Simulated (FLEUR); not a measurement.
## Magnetic state of MnPt from several starts

Aim: find out whether MnPt carries moments, and which collinear order costs least.

Calculated with FLEUR MaX-R8.1; PBE; all-electron FLAPW, Dirac cores, scalar-relativistic bands.

### 1. Starting point

The structure is tetragonal, space group P4/mmm (No. 123). The conventional cell has a = 2.830 Å, b = 2.830 Å, c = 3.660 Å, α = 90.00°, β = 90.00°, γ = 90.00°. Nearest to Mn lie 8 Pt at 2.71 Å and 4 Mn at 2.83 Å. Nearest to Pt lie 8 Mn at 2.71 Å and 4 Pt at 2.83 Å. Farther neighbours are not listed.

Coordinates:

```xyz
2
Lattice="2.8300 0.0000 0.0000 0.0000 2.8300 0.0000 0.0000 0.0000 3.6600" Properties=species:S:1:pos:R:3 pbc="T T T"
Mn    0.0000    0.0000    0.0000
Pt    1.4150    1.4150    1.8300
```

### 2. Start 1: ferro +

The parallel start comes first: it shows whether parallel moments hold.

inpgen writes inp.xml from crystal.txt; cutoffs, mixing, functional, smearing and local orbitals are then set in the file. The k list default-1 (kpts.xml, not shown) is a Γ-centred 12×12×12 mesh; where the ranks do not divide the number of points, some are split in two of half the weight.

File inp.xml:

```
<?xml version="1.0" encoding="UTF-8" standalone="no"?>
<fleurInput fleurInputVersion="0.39">
   <comment>
      MnPt
   </comment>
   <calculationSetup>
      <cutoffs Kmax="3.6" Gmax="10.8" GmaxXC="10.8" numbands="0"/>
      <scfLoop itmax="90" minDistance="0.00002" maxIterBroyd="15" imix="Anderson" alpha="0.05" precondParam="0.0" spinf="2.0" sdNocoIR="T"/>
      <coreElectrons ctail="T" frcor="F" kcrel="0" coretail_lmax="0"/>
      <xcFunctional name="pbe" relativisticCorrections="F"/>
      <magnetism jspins="2"/>
      <soc l_soc="F" theta="0.0" phi="0.0" spav="F"/>
      <expertModes spex="0" secvar="F"/>
      <geometryOptimization l_f="F" forcealpha="1.0" forcemix="BFGS" epsdisp="0.00001" epsforce="0.00001"/>
      <ldaU l_linMix="F" mixParam="0.05" spinf="1.0"/>
   </calculationSetup>
   <cell>
      <bzIntegration valenceElectrons="31.0" mode="hist" fermiSmearingEnergy="0.00183747">
         <kPointListSelection listName="default-1"/>
         <xi:include xmlns:xi="http://www.w3.org/2001/XInclude" href="kpts.xml"> </xi:include>
      </bzIntegration>
      <xi:include xmlns:xi="http://www.w3.org/2001/XInclude" href="sym.xml"> </xi:include>
      <bulkLattice scale="1.0">
         <bravaisMatrix>
            <row-1>    5.3479249326179996     0.0000000000000000     0.0000000000000000</row-1>
            <row-2>    0.0000000000000000     5.3479249326179996     0.0000000000000000</row-2>
            <row-3>    0.0000000000000000     0.0000000000000000     6.9163976160359999</row-3>
         </bravaisMatrix>
      </bulkLattice>
   </cell>
   <atomSpecies>
      <species name="Manganese 3.500" element="Mn" atomicNumber="25">
         <mtSphere radius="2.5" gridPoints="827" logIncrement="0.015"/>
         <atomicCutoffs lmax="10" lnonsphr="8"/>
         <electronConfig flipSpins="F">
            <coreConfig>(1s1/2) (2s1/2) (2p1/2) (2p3/2)</coreConfig>
            <valenceConfig>(3s1/2) (3p1/2) (3p3/2) (4s1/2) (3d3/2) (3d5/2)</valenceConfig>
            <stateOccupation state="(3d3/2)" spinUp="1.25" spinDown="0.75"/>
            <stateOccupation state="(3d5/2)" spinUp="3.0" spinDown="0.0"/>
         </electronConfig>
         <energyParameters s="4" p="4" d="3" f="4"/>
         <lo type="SCLO" l="0" n="3" eDeriv="0"/>
         <lo type="SCLO" l="1" n="3" eDeriv="0"/>
      </species>
      <species name="Platinum (Pt)" element="Pt" atomicNumber="78">
         <mtSphere radius="2.5" gridPoints="827" logIncrement="0.016"/>
         <atomicCutoffs lmax="10" lnonsphr="8"/>
         <electronConfig flipSpins="F">
            <coreConfig>(1s1/2) (2s1/2) (2p1/2) (2p3/2) (3s1/2) (3p1/2) (3p3/2) (4s1/2) (3d3/2) (3d5/2) (4p1/2) (4p3/2) (5s1/2) (4d3/2) (4d5/2) (4f5/2) (4f7/2)</coreConfig>
            <valenceConfig>(5p1/2) (5p3/2) (6s1/2) (5d3/2) (5d5/2)</valenceConfig>
            <stateOccupation state="(6s1/2)" spinUp="0.500000" spinDown="0.500000"/>
            <stateOccupation state="(5d3/2)" spinUp="1.800000" spinDown="1.800000"/>
            <stateOccupation state="(5d5/2)" spinUp="2.700000" spinDown="2.700000"/>
         </electronConfig>
         <energyParameters s="6" p="6" d="5" f="5"/>
         <lo type="SCLO" l="1" n="5" eDeriv="0"/>
      </species>
   </atomSpecies>
   <atomGroups>
      <atomGroup species="Manganese 3.500">
         <relPos label="                   1">.0000000000 .0000000000 .0000000000</relPos>
         <force calculate="T" relaxXYZ="TTT"/>
      </atomGroup>
      <atomGroup species="Platinum (Pt)">
         <relPos label="                   2">1.000/2.000 1.000/2.000 1.000/2.000</relPos>
         <force calculate="T" relaxXYZ="TTT"/>
      </atomGroup>
   </atomGroups>
   <output dos="F" band="F" slice="F">
      <bandDOS minEnergy="-.5*Htr" maxEnergy="0.5*Htr" sigma="0.015" storeEVData="T"/>
      <plotting iplot="0" polar="F">
         <plot TwoD="T" vec1="  1.0  0.0  0.0" vec2="  0.0  1.0  0.0" vec3="  0.0  0.0  1.0" zero="  0.0  0.0  0.0" file="plot"/>
      </plotting>
      <moessbauerParams electricFieldGradient="F" isomerShift="F" coreHyperfine="F" valenceHyperfine="F"/>
   </output>
</fleurInput>
```

File crystal.txt:

```
MnPt
&input film=F cartesian=F /
2.83000000000  0.00000000000  0.00000000000
0.00000000000  2.83000000000  0.00000000000
0.00000000000  0.00000000000  3.66000000000
1.8897261246
1.0 1.0 1.0

2
25 0.00000000000  0.00000000000  0.00000000000 : 3.500
78 0.50000000000  0.50000000000  0.50000000000

&kpt div1=12 div2=12 div3=12 gamma=T /
```

On the command line:

```bash
OMP_NUM_THREADS=1 inpgen -f crystal.txt > inpgen.log  # inp.xml is then edited as shown
OMP_NUM_THREADS=1 mpirun -n 4 fleur_MPI > fleur.log
```

The program printed:

```text
Welcome to FLEUR        (www.flapw.de)
      MaX-Release 8.1          (www.max-centre.eu)

 ========== k-point set info ==========
 Selected k-point list: default-1
 k-point list type: mesh
 12 x 12 x 12
 Number of k points: 196

 ------------Calculation Setup---------------------------
 Number of MPI-tasks      :            4
 Number of PE/node        :            4
 Number of OMP-threads    :            1
 k-points in parallel     :            4
 pe's per k-point         :            1
 No of k-point loops      :           49
 Eigenvalue solver        :       lapack
 Number of basis functions:          188
 Approximate size of matrices (H+S) per k-point:         0.001 GB
 --------------------------------------------------------
 Iteration:     1   Distance:      29.11831615 me/bohr^3
 Iteration:     2   Distance:      16.27128332 me/bohr^3
 Iteration:     3   Distance:      10.92465416 me/bohr^3
 Iteration:     4   Distance:       7.60494650 me/bohr^3
 Iteration:     5   Distance:       7.84031962 me/bohr^3
 Iteration:     6   Distance:       8.43461992 me/bohr^3
 Iteration:     7   Distance:       2.59123331 me/bohr^3
 Iteration:     8   Distance:       2.40995487 me/bohr^3
 Iteration:     9   Distance:       0.71798228 me/bohr^3
 Iteration:    10   Distance:       0.96598094 me/bohr^3
 Iteration:    11   Distance:       0.12545413 me/bohr^3
 Iteration:    12   Distance:       0.11051246 me/bohr^3
 Iteration:    13   Distance:       0.05133671 me/bohr^3
 Iteration:    14   Distance:       0.03145769 me/bohr^3
 Iteration:    15   Distance:       0.00782173 me/bohr^3
 Iteration:    16   Distance:       0.00752403 me/bohr^3
 Iteration:    17   Distance:       0.00431035 me/bohr^3
 Iteration:    18   Distance:       0.00172454 me/bohr^3
 Iteration:    19   Distance:       0.00074642 me/bohr^3
 Iteration:    20   Distance:       0.00028723 me/bohr^3
 Iteration:    21   Distance:       0.00028335 me/bohr^3
 Iteration:    22   Distance:       0.00009522 me/bohr^3
 Iteration:    23   Distance:       0.00002480 me/bohr^3
 Iteration:    24   Distance:       0.00000574 me/bohr^3

 ********************************************************************
 Run finished successfully
 Stop message:
   all done
 ********************************************************************

--- out.xml (last complete iteration) ---
<iteration numberForCurrentRun="   24" overallNumber="   24">
         [... left out ...]
         <bandgap value="0.0032937010" units="eV"/>
         <sumValenceSingleParticleEnergies value="-17.4208663473" units="Htr"/>
         <FermiEnergy value="0.4035852624" units="Htr"/>
         <valenceDensity>
            <mtCharges spin="1">
               <mtCharge atomType="1" total="8.9353444" s="1.2144812" p="3.2282150" d="4.4578817" f="0.0258161"/>
               <mtCharge atomType="2" total="7.4815062" s="0.2576172" p="3.1737399" d="4.0198423" f="0.0234619"/>
            </mtCharges>
            <mtCharges spin="2">
               <mtCharge atomType="1" total="5.1203557" s="1.1924368" p="3.2118319" d="0.6860278" f="0.0223755"/>
               <mtCharge atomType="2" total="7.0976996" s="0.2868501" p="3.1992983" d="3.5947633" f="0.0134364"/>
            </mtCharges>
            <spinDependentCharge spin="1" total="17.6113473" interstitial="1.1944966" mtSpheres="16.4168506"/>
            <spinDependentCharge spin="2" total="13.3886527" interstitial="1.1705974" mtSpheres="12.2180553"/>
            <totalCharge value="31.0000000000"/>
         </valenceDensity>
         [... left out ...]
         <allElectronCharges>
            <spinDependentCharge spin="1" total="53.6113473" interstitial="1.1950051" mtSpheres="52.4163422"/>
            <spinDependentCharge spin="2" total="49.3886527" interstitial="1.1711093" mtSpheres="48.2175434"/>
            <totalCharge value="102.9999999890"/>
         </allElectronCharges>
         <magneticMomentsInMTSpheres units="muBohr">
            <globalMagMoment atomType="1" vec="0.00000   0.00000   3.81499"/>
            <localMagMoment atomType="1" vec="0.00000   0.00000   3.81499"/>
            <globalMagMoment atomType="2" vec="0.00000   0.00000   0.38381"/>
            <localMagMoment atomType="2" vec="0.00000   0.00000   0.38381"/>
         </magneticMomentsInMTSpheres>
         <moessbauerParams unitsHFF="kG" unitsIS="e/bohr^3" unitsEFG="Htr/bohr^2">
         </moessbauerParams>
         <totalEnergy value="   -19605.4073633626" units="Htr">
            <sumOfEigenvalues value="   -11999.4128265177">
               <coreElectrons value="-11981.9919601704"/>
               <valenceElectrons value="-17.4208663473"/>
            </sumOfEigenvalues>
            <densityCoulombPotentialIntegral value="-33747.9060638110"/>
            <densityEffectivePotentialIntegral value="-34283.5029515148"/>
            <chargeDenXCDenIntegral value="-409.7110168079"/>
            <FockExchangeEnergyValence value="0.0000000000"/>
            <FockExchangeEnergyCore value="0.0000000000"/>
            <atomTypeDependentContributions atomType="1">
               <electronNucleiInteractionDifferentMTs value="1382.0404758751"/>
               <MadelungTerm value="-9.6730642338"/>
            </atomTypeDependentContributions>
            <atomTypeDependentContributions atomType="2">
               <electronNucleiInteractionDifferentMTs value="23176.9060452212"/>
               <MadelungTerm value="-37.2138543161"/>
            </atomTypeDependentContributions>
            <tkbTimesEntropy value="0.0003849245"/>
            <freeEnergy value="-19605.4077482870"/>
            <extrapolationTo0K value="-19605.4075558248"/>
         </totalEnergy>
         <densityConvergence units="me/bohr^3">
            <chargeDensity spin="1" distance="0.0000045991"/>
            <chargeDensity spin="2" distance="0.0000033139"/>
            <overallChargeDensity distance="0.0000057425"/>
            <spinDensity distance="0.0000055939"/>
         </densityConvergence>
      </iteration>
```

Elapsed: 46 s, on 4 MPI ranks of Arm Neoverse V1, shared host; peak memory 0.26 GiB.

Numbers from this step:

| Quantity | Value |
| --- | --- |
| free energy | -533490.3227 eV |
| program's band gap on this mesh (in a metal only a level spacing) | 0.003294 eV |
| magnetization | 4.223 μB |
| final state | ferromagnetic |
| largest moment | 3.815 μB |

After 24 cycles the largest moment stands at 3.81 μB.

### 3. Order 2, typed as antiferro q=(1/2,1/2,0) +-

An opposed order shows whether neighbours prefer unlike signs.

This order needs a doubled cell of 4 atoms. The mesh is halved along the doubled vector, so that both cells sample the same points. The k list default-1 (kpts.xml, not shown) is a Γ-centred 6×12×12 mesh.

Edit inp.xml of step 2 so:

```diff
@@ -17,3 +17,3 @@
    <cell>
-      <bzIntegration valenceElectrons="31.0" mode="hist" fermiSmearingEnergy="0.00183747">
+      <bzIntegration valenceElectrons="62.0" mode="hist" fermiSmearingEnergy="0.00183747">
          <kPointListSelection listName="default-1"/>
@@ -24,4 +24,4 @@
          <bravaisMatrix>
-            <row-1>    5.3479249326179996     0.0000000000000000     0.0000000000000000</row-1>
-            <row-2>    0.0000000000000000     5.3479249326179996     0.0000000000000000</row-2>
+            <row-1>   10.6958498652359992     0.0000000000000000     0.0000000000000000</row-1>
+            <row-2>    5.3479249326179996     5.3479249326179996     0.0000000000000000</row-2>
             <row-3>    0.0000000000000000     0.0000000000000000     6.9163976160359999</row-3>
@@ -39,2 +39,15 @@
             <stateOccupation state="(3d5/2)" spinUp="3.0" spinDown="0.0"/>
+         </electronConfig>
+         <energyParameters s="4" p="4" d="3" f="4"/>
+         <lo type="SCLO" l="0" n="3" eDeriv="0"/>
+         <lo type="SCLO" l="1" n="3" eDeriv="0"/>
+      </species>
+      <species name="Manganese -3.500" element="Mn" atomicNumber="25">
+         <mtSphere radius="2.5" gridPoints="827" logIncrement="0.015"/>
+         <atomicCutoffs lmax="10" lnonsphr="8"/>
+         <electronConfig flipSpins="F">
+            <coreConfig>(1s1/2) (2s1/2) (2p1/2) (2p3/2)</coreConfig>
+            <valenceConfig>(3s1/2) (3p1/2) (3p3/2) (4s1/2) (3d3/2) (3d5/2)</valenceConfig>
+            <stateOccupation state="(3d3/2)" spinUp="0.75" spinDown="1.25"/>
+            <stateOccupation state="(3d5/2)" spinUp="0.0" spinDown="3.0"/>
          </electronConfig>
@@ -63,4 +76,9 @@
       </atomGroup>
+      <atomGroup species="Manganese -3.500">
+         <relPos label="                   2">1.000/2.000 .0000000000 .0000000000</relPos>
+         <force calculate="T" relaxXYZ="TTT"/>
+      </atomGroup>
       <atomGroup species="Platinum (Pt)">
-         <relPos label="                   2">1.000/2.000 1.000/2.000 1.000/2.000</relPos>
+         <relPos label="                   3">.0000000000 1.000/2.000 1.000/2.000</relPos>
+         <relPos label="                   4">1.000/2.000 1.000/2.000 1.000/2.000</relPos>
          <force calculate="T" relaxXYZ="TTT"/>
```

File crystal.txt:

```
MnPt
&input film=F cartesian=F /
5.66000000000  0.00000000000  0.00000000000
2.83000000000  2.83000000000  0.00000000000
0.00000000000  0.00000000000  3.66000000000
1.8897261246
1.0 1.0 1.0

4
25 0.00000000000  0.00000000000  0.00000000000 : 3.500
25 0.50000000000  0.00000000000  0.00000000000 : -3.500
78 0.00000000000  0.50000000000  0.50000000000
78 0.50000000000  0.50000000000  0.50000000000

&kpt div1=6 div2=12 div3=12 gamma=T /
```

The program printed:

```text
[banner, memory and clock lines left out]
Welcome to FLEUR        (www.flapw.de)
      MaX-Release 8.1          (www.max-centre.eu)

 ========== k-point set info ==========
 Selected k-point list: default-1
 k-point list type: mesh
 0 x 0 x 0
 Number of k points: 176

 ------------Calculation Setup---------------------------
 Number of PE/node        :            4
 Number of OMP-threads    :            1
 k-points in parallel     :            4
 pe's per k-point         :            1
 No of k-point loops      :           44
 Eigenvalue solver        :       lapack
 Number of basis functions:          348
 Approximate size of matrices (H+S) per k-point:         0.002 GB
 Iteration:     1   Distance:      24.67746315 me/bohr^3
 Iteration:     2   Distance:      15.67238802 me/bohr^3
 Iteration:     3   Distance:      10.72509752 me/bohr^3
 Iteration:     4   Distance:       6.68883222 me/bohr^3
 Iteration:     5   Distance:       5.52615528 me/bohr^3
 Iteration:     6   Distance:       3.71359170 me/bohr^3
 Iteration:     7   Distance:       1.88210429 me/bohr^3
 Iteration:     8   Distance:       1.47249852 me/bohr^3
 Iteration:     9   Distance:       0.52788314 me/bohr^3
 Iteration:    10   Distance:       0.35674342 me/bohr^3
 Iteration:    11   Distance:       0.12754077 me/bohr^3
 Iteration:    12   Distance:       0.02958207 me/bohr^3
 Iteration:    13   Distance:       0.01610536 me/bohr^3
 Iteration:    14   Distance:       0.00480618 me/bohr^3
 Iteration:    15   Distance:       0.00412420 me/bohr^3
 Iteration:    16   Distance:       0.00369365 me/bohr^3
 Iteration:    17   Distance:       0.00309922 me/bohr^3
 Iteration:    18   Distance:       0.00113917 me/bohr^3
 Iteration:    19   Distance:       0.00039845 me/bohr^3
 Iteration:    20   Distance:       0.00019430 me/bohr^3
 Iteration:    21   Distance:       0.00017319 me/bohr^3
 Iteration:    22   Distance:       0.00003916 me/bohr^3
 Iteration:    23   Distance:       0.00000432 me/bohr^3

 ********************************************************************
 Run finished successfully
 Stop message:
   all done
 ********************************************************************

--- out.xml (last complete iteration) ---
<iteration numberForCurrentRun="   23" overallNumber="   23">
         [... left out ...]
         <bandgap value="0.0000001741" units="eV"/>
         <sumValenceSingleParticleEnergies value="-35.0777882045" units="Htr"/>
         <FermiEnergy value="0.4206957432" units="Htr"/>
         <valenceDensity>
            <mtCharges spin="1">
               <mtCharge atomType="1" total="8.9126275" s="1.2273322" p="3.2574411" d="4.3963322" f="0.0235533"/>
               <mtCharge atomType="2" total="5.1347568" s="1.1874239" p="3.1933405" d="0.7205479" f="0.0247665"/>
               <mtCharge atomType="3" total="7.2887005" s="0.2701291" p="3.1866177" d="3.8079524" f="0.0187100"/>
            </mtCharges>
            <mtCharges spin="2">
               <mtCharge atomType="1" total="5.1347569" s="1.1874239" p="3.1933405" d="0.7205480" f="0.0247665"/>
               <mtCharge atomType="2" total="8.9126274" s="1.2273322" p="3.2574411" d="4.3963321" f="0.0235533"/>
               <mtCharge atomType="3" total="7.2887005" s="0.2701291" p="3.1866177" d="3.8079523" f="0.0187100"/>
            </mtCharges>
            <spinDependentCharge spin="1" total="31.0000000" interstitial="2.3752146" mtSpheres="28.6247854"/>
            <spinDependentCharge spin="2" total="31.0000000" interstitial="2.3752146" mtSpheres="28.6247854"/>
            <totalCharge value="62.0000000000"/>
         </valenceDensity>
         [... left out ...]
         <magneticMomentsInMTSpheres units="muBohr">
            <globalMagMoment atomType="1" vec="0.00000   0.00000   3.77787"/>
            <localMagMoment atomType="1" vec="0.00000   0.00000   3.77787"/>
            <globalMagMoment atomType="2" vec="0.00000   0.00000  -3.77787"/>
            <localMagMoment atomType="2" vec="0.00000   0.00000  -3.77787"/>
            <globalMagMoment atomType="3" vec="0.00000   0.00000   0.00000"/>
            <localMagMoment atomType="3" vec="0.00000   0.00000   0.00000"/>
         </magneticMomentsInMTSpheres>
         [... left out ...]
         <totalEnergy value="   -39210.8407323661" units="Htr">
            <sumOfEigenvalues value="   -23999.2849932074">
               <coreElectrons value="-23964.2072050029"/>
               <valenceElectrons value="-35.0777882045"/>
            </sumOfEigenvalues>
            <densityCoulombPotentialIntegral value="-67496.1697564734"/>
            <densityEffectivePotentialIntegral value="-68567.3052610040"/>
            <chargeDenXCDenIntegral value="-819.3779880875"/>
            <FockExchangeEnergyValence value="0.0000000000"/>
            <FockExchangeEnergyCore value="0.0000000000"/>
         [... left out ...]
            <tkbTimesEntropy value="0.0001465168"/>
            <freeEnergy value="-39210.8408788829"/>
            <extrapolationTo0K value="-39210.8408056245"/>
         </totalEnergy>
         <densityConvergence units="me/bohr^3">
            <chargeDensity spin="1" distance="0.0000027706"/>
            <chargeDensity spin="2" distance="0.0000022201"/>
            <overallChargeDensity distance="0.0000043160"/>
            <spinDensity distance="0.0000025656"/>
         </densityConvergence>
      </iteration>
```

It took 3 min on 4 MPI ranks; peak memory 0.41 GiB.

Spin moment in the muffin-tin sphere by atom:

| atom | spin moment in the muffin-tin sphere (μB) |
| --- | --- |
| Mn1 | 3.78 |
| Mn2 | -3.78 |
| Pt3 | 0.00 |
| Pt4 | 0.00 |

Numbers from this step:

```yaml
free_energy: -1066981.3362 eV
program_s_band_gap_on_this_mesh_in_a_metal_only_a_level_spacing: 1.74e-7 eV
magnetization: 0 μB
final_state: antiferromagnetic
```

It lies 345 meV a seeded atom under the first start, and its largest moment is 3.78 μB against 3.81 μB.

(Continued in part 2 of 3.)

[Logs and program files are shortened in this print: banners, set-up blocks, solver, clock and traceback lines can be left out without a mark of their own.]

[Logs are printed without paths, hosts, clocks, repeated set-up lines and the standing remarks that a program may print on its own settings, such as how far it seeks lower states.]

[Hosts, paths, dates, database ids (printed as entryN), source tags and the programs' standing remarks are cut or masked in the printed files.]

[Where a cell is said to come from a database of computed structures, the database is the Materials Project.]
